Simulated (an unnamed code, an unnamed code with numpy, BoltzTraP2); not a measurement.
# Strain and the band edges of NaH, part 2 of 2

Wanted: volume and shear deformation potentials of NaH, with elastic constants from the same runs. The cell was relaxed beforehand at this level; its volume lies 5.3 % under that of the starting entry.

unnamed code; DFT PBEsol, scalar-relativistic, plane waves, PAW.

So far. Step 7 (Strained cell: along z, -0.5 %): The run ends at a pressure of 0.13 GPa. Step 8 (Strained cell: shear along [111], +0.5 %): The run ends at a pressure of 0.01 GPa.

## 9. Strained cell: shear along [111], -0.5 %

The same strain reversed: the difference of the two runs gives the linear term.

The cell differs from the one that the last finished run ended in (a 3.405 → 3.371 Å, b 3.405 → 3.371 Å, c 3.405 → 3.371 Å, α 59.3 → 60.7°, β 59.3 → 60.7°, γ 59.3 → 60.7°).

Contents of input.yaml:

```yaml
crystal:
  lattice:
    - [-0.0239568876, 2.3837103129, 2.3837103129]
    - [2.3837103129, -0.0239568876, 2.3837103129]
    - [2.3837103129, 2.3837103129, -0.0239568876]
  atoms:
    - { symbol: Na, position: [0.0, 0.0, 0.0] }
    - { symbol: H, position: [0.5, 0.5, 0.5] }
kpoints:
  mp_grid: { grid: [6, 6, 6] }
hamiltonian:
  xc: pbesol
scf:
  occupations: { method: gaussian, width: 0.01 }
  n_extra_bands: 6
output:
  forces: true
  stress: true
  eigenvalues: true
  eigenstates:
    kpoints:
      - [0.0, 0.5, 0.0]
      - [0.5, 0.0, 0.0]
      - [0.0, 0.0, 0.5]
      - [0.5, 0.5, 0.5]
      - [-0.25, 0.5, 0.25]
      - [0.5, -0.25, 0.25]
      - [-0.25, 0.25, 0.5]
  write_potential: true
  volumetric_format: npy
```

Command:

```console
$ dft run input.yaml --threads 2 --pin off --max-ram 5120MiB --backend cpu --events-out ev --progress --plain --runs-dir out
```

Numbers of over 12 decimals in the logs are rounded to 6 here.

Output:

```text
[...]
Crystal: 2 atoms, lattice volume = 27.497 Å³
Basis set: ecut = 420 eV, 537 PW (Γ), exchange–correlation on 48×48×48 points (8 copies of the dense FFT grid, shifted against one another)
Bands: 11, of which v1, the nominal top of the filled ones, is band 5 counted from 1 (4 counted from 0)
Symmetry: 12 space group operations
[...]
k-points: 32 of 216
[...]
k-point 0: bands = [... 1 lower, -20.9881, -20.9863, -20.9863, -2.8079, 11.6220, 16.4226, 16.4226, 16.7905, ... 2 higher]
  k-point 1: bands = [... 1 lower, -21.0130, -20.9911, -20.9892, -2.3251, 9.9110, 13.2899, 15.3921, 15.6743, ... 2 higher]
  k-point 2: bands = [... 1 lower, -21.0651, -20.9975, -20.9949, -1.0293, 6.4572, 12.1086, 14.5712, 14.7929, ... 2 higher]
  k-point 31: bands = [... 1 lower, -21.0966, -20.9999, -20.9999, 0.1358, 4.6749, 11.6761, 14.2070, 14.2070, ... 2 higher]
[key lines of the parts left out:]
SCF converged after 6 iterations
Free energy (F): -1491.910021 eV
Fermi energy:    2.742833 eV
P = ⅓ Tr σ = 0.0059 GPa (0.059 kbar)
```

Elapsed: 0.52 s, on 2 threads of Arm Neoverse V2, shared host; peak memory 0.24 GiB; 0.87 s of CPU time.

From the run's Fermi level; bands 1 to 5 are filled. Levels at the listed points:

```csv
k1,k2,k3,band 3 (eV),band 4 (eV),band 5 (eV),band 6 (eV),band 7 (eV),band 8 (eV)
0,0.5,0,-23.74,-23.74,-2.698,1.813,9.077,11.56
0.5,0,0,-23.74,-23.74,-2.698,1.813,9.077,11.56
0,0,0.5,-23.74,-23.74,-2.698,1.813,9.077,11.56
0.5,0.5,0.5,-23.74,-23.74,-2.607,1.932,8.933,11.46
-0.25,0.5,0.25,-23.79,-23.77,-1.764,4.101,4.106,6.621
0.5,-0.25,0.25,-23.79,-23.77,-1.764,4.101,4.106,6.621
-0.25,0.25,0.5,-23.79,-23.77,-1.764,4.101,4.106,6.621
```

The run ends at a pressure of 0.01 GPa.

## 10. Deformation potentials

Levels of different cells share no zero. Differences between bands need none; single edges are taken against the potential at the nuclei and a deep semicore band.

This step: DFT PBEsol, scalar-relativistic, plane waves, PAW (unnamed code with numpy post-processing).

This step gave:

- bulk modulus: 24 GPa
- conduction volume potential: 0.008 eV, from the deepest semicore band
- valence volume potential: 1.566 eV, from the deepest semicore band
- C11: 47.3 GPa
- C12: 12.3 GPa
- C44: 22.4 GPa
- Ξu of the L valleys: -8.946 eV, Herring-Vogt Xi_u of that conduction valley
- effective acoustic potentials: 5.82 eV, electrons, as the scattering model takes them: the volume part, with a shear part where a uniaxial potential or b and d were obtained; below cubic symmetry the r.m.s. over the strain directions that were run, each counted once
- volume deformation potential of the gap: -1.559 eV, dE_gap/dlnV
- pressure coefficient of the gap: 65.1 meV/GPa

Central differences at +-0.005; hydro per unit volume strain; trig: xy = yz = xz; mean over a degenerate set; potential at the nuclei: smooth potential under a Gaussian of 0.2 Å, mean over atoms; neither reference gives absolute potentials. Deformation, by row:

```
strain        band  point  kx (Å⁻¹)  ky (Å⁻¹)  kz (Å⁻¹)  dE/d(strain), from the electrostatic potential at the nuclei (eV)  the same from the deepest semicore band (eV)  lowest branch less the mean (eV)  highest branch less the mean (eV)
 hydro  conduction      L    -0.656     0.656    -0.656                                                             -0.411                                         0.008                                 -                                  -
 hydro     valence      W    -1.311    -0.656         0                                                              1.148                                         1.566                                 -                                  -
    zz  conduction      L    -0.656     0.656    -0.656                                                             -0.414                                         0.007                                 -                                  -
    zz     valence      W    -1.311    -0.656         0                                                              0.704                                         1.125                                 -                                  -
    zz     valence      W    -1.311         0    -0.656                                                              2.027                                         2.449                                 -                                  -
  trig  conduction      L    -0.656     0.656    -0.656                                                              5.962                                         5.964                                 -                                  -
  trig  conduction      L    -0.656    -0.656    -0.656                                                             -17.89                                        -17.89                                 -                                  -
  trig     valence      W    -1.311    -0.656         0                                                             -0.002                                        -0.001                                 -                                  -
```

One per cent more volume, by uniform scaling, moves the gap of 3.61 eV by -16 meV.

## 11. Results

```json
{
 "bulk modulus": "24 GPa",
 "conduction volume potential": "0.008 eV, from the deepest semicore band",
 "valence volume potential": "1.566 eV, from the deepest semicore band",
 "C11": "47.3 GPa",
 "C12": "12.3 GPa",
 "C44": "22.4 GPa",
 "Ξu of the L valleys": "-8.946 eV, Herring-Vogt Xi_u of that conduction valley",
 "effective acoustic potentials": "5.82 eV, electrons, as the scattering model takes them: the volume part, with a shear part where a uniaxial potential or b and d were obtained; below cubic symmetry the r.m.s. over the strain directions that were run, each counted once",
 "volume deformation potential of the gap": "-1.559 eV, dE_gap/dlnV",
 "pressure coefficient of the gap": "65.1 meV/GPa"
}
```

The gap changes by -1.56 eV per unit of uniform volume strain, and by 65 meV per GPa of hydrostatic pressure. Uniform shrinking of the cell opens the gap. A shear along [111] splits the equivalent conduction valleys, which repopulates them and changes the conductivity mass. Differences between bands need no reference. Shifts of a single edge depend on the reference, and neither one used here is absolute.

[Launcher and loader lines and one remark on files are left out of these logs.]

[Logs are printed without paths, hosts, clocks, repeated set-up lines and the standing remarks that a program may print on its own settings, such as how far it seeks lower states.]

[Hosts, paths, dates, database ids (printed as entryN), source tags and the programs' standing remarks are cut or masked in the printed files.]
